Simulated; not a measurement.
In doubt: masses and optical values from hybrid runs of this build are listed as unsure, which bears on the screening that GW takes from such a start.

Rows from a G0W0 calculation on ZnGeP2 (I-42d) (G0W0 on HSE06, plane waves, PAW; PAW set soft_1; 4×4×4 mesh, 364 empty bands, screening to 100 eV, PAW set soft_1 files), in eV. Spin-orbit coupling is left out.

The database entry behind the starting cell differs from later determinations by our own check (c about 0.5 % long), so it need not match the best structure at ambient conditions.

| row | k | band | start | Σx | Σc at the solution | Vxc |
| --- | --- | --- | --- | --- | --- | --- |
| A | Γ | c1 | 8.898 | -7.272 | -3.545 | -10.753 |
| B | Γ | c2 | 9.129 | -10.720 | -3.862 | -14.752 |
| C | Γ | v1 | 6.854 | -17.710 | 1.299 | -16.279 |
| D | Γ | v2 | 6.776 | -17.747 | 1.296 | -16.320 |

Work out each quasiparticle level and how far it moved.

The quasiparticle equation reads E = start + Σx + Σc(E) − Vxc.

| row | E (eV) | shift (eV) |
| --- | --- | --- |
| A | 8.834 | −0.065 |
| B | 9.299 | +0.170 |
| C | 6.721 | −0.133 |
| D | 6.644 | −0.132 |

The gap over the computed points goes from 1.95 eV to 2.11 eV.

Limits: not at the basis limit; no spin-orbit coupling.

Cost of the run (G0W0, HSE06, ZnGeP2, 8 atoms, k-mesh 4×4×4, cutoff 420 eV, 364 empty bands, screening cutoff 100 eV, contour deformation): 62 s of wall time on 1 × NVIDIA H100 80GB HBM3 (shared by up to 6 runs) with 3 threads of AMD EPYC 7R13 (Zen 3), shared host.

[Runs of the session that timed out or met a known fault of the program may be left out.]

[Cells called generated may have been cut or substituted from an entry of the Crystallography Open Database or the Materials Project.]

[Hosts, paths, dates, database ids (printed as entryN), source tags and the programs' standing remarks are cut or masked in the printed files.]
